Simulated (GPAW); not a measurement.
A computed O K-edge spectrum of one site in a crystal of Mn, O and Sn, with its zero at a photon energy of about 526.2 eV (LDA puts this hole about 4 eV below PBE, itself good to a few eV). Method: GPAW, LDA, excited-electron core hole (neutral cell) in a small cell, dipole transitions, broadening that rises with energy.

Energy from the lowest empty level; intensity scaled to a mean of 1 over the first 20 eV:

```
E (eV)  intensity
 -2.00       0.00
 -1.25       0.00
 -0.50       0.15
  0.25       1.14
  1.00       1.75
  1.75       1.77
  2.50       0.76
  3.25       1.40
  4.00       1.43
  4.75       1.27
  5.50       1.81
  6.25       2.64
  7.00       2.21
  7.75       1.35
  8.50       1.03
  9.25       0.84
 10.00       0.61
 10.75       0.50
 11.50       0.49
 12.25       0.51
 13.00       0.55
 13.75       0.53
 14.50       0.47
 15.25       0.44
 16.00       0.47
 16.75       0.52
 17.50       0.55
 18.25       0.57
 19.00       0.60
 19.75       0.66
 20.50       0.77
 21.25       0.91
 22.00       1.05
 22.75       1.14
 23.50       1.15
 24.25       1.12
 25.00       1.07
 25.75       1.04
 26.50       1.06
 27.25       1.11
 28.00       1.15
 28.75       1.16
 29.50       1.12
 30.25       1.03
 31.00       0.93
 31.75       0.84
```

Question: What surroundings does the absorber have?

A K edge sees empty p states; the first features are O p mixed into the empty d states of the Mn neighbours, and the broad ones above probably into the cations' higher empty bands. It is atom 5 of MnSnO3 (R-3), with 1 Sn at 2.04 Å, 1 Sn at 2.13 Å, 1 Mn at 2.13 Å and 1 Mn at 2.30 Å (4-fold, site symmetry 1). Its main maxima below 24 eV lie at 1.4 eV (2.02), 3.6 eV (1.54), 6.4 eV (2.67), 13.2 eV (0.55) and 23.3 eV (1.16). A near-edge spectrum doesn't fix the structure by itself; it is matched against candidates. The hole lies in one spin channel, while the script sums the empty states of both and takes the lower zero; where the two channels are split, this blurs and shifts the curve. The unit cell's mesh shows no gap over 0.35 eV. That is right for a metallic compound; for a small-gap or correlated insulator it would be the fault of the functional or of the assumed magnetic order, and the hole would be screened too well. The spins start antiferromagnetically in a simple order, which needn't be the measured one; gap and edge can depend on it. The holes are only 5.4 Å apart, so the shape is probably not converged with cell size; no larger cell was run here. The mesh is coarse (0.28 Å⁻¹ between points), so small maxima may be mesh ripples. The structure is a published determination, not relaxed.

Wall times of the underlying runs (GPAW, LDA, spin-polarised, MnSnO3, 10 atoms, cutoff 500 eV), all on 4 MPI ranks of Intel Xeon 6975P-C (Granite Rapids), shared host:

| run | k-mesh | spectrum's k-mesh | empty bands | core hole | wall time |
| --- | --- | --- | --- | --- | --- |
| SCF | 3×3×3 | – | – | – | 30 s |
| core-level spectrum | 4×4×4 | 5×5×5 | 85 | XCH | 2.7 min |

[Banner, clock and machine lines of the logs are left out without a mark of their own.]

[Logs are printed without paths, hosts, clocks, repeated set-up lines and the standing remarks that a program may print on its own settings, such as how far it seeks lower states.]

[Hosts, paths, dates, database ids (printed as entryN), source tags and the programs' standing remarks are cut or masked in the printed files.]

[Lists of maxima count a maximum above −3 eV only where it reaches 4 % of the highest in the window and stands out from its surroundings by 2 % of it (1.5 % where it reaches 55 %); shoulders and weaker maxima are passed over, and of the rest the first, up to two pre-edge ones and the few strongest are named.]
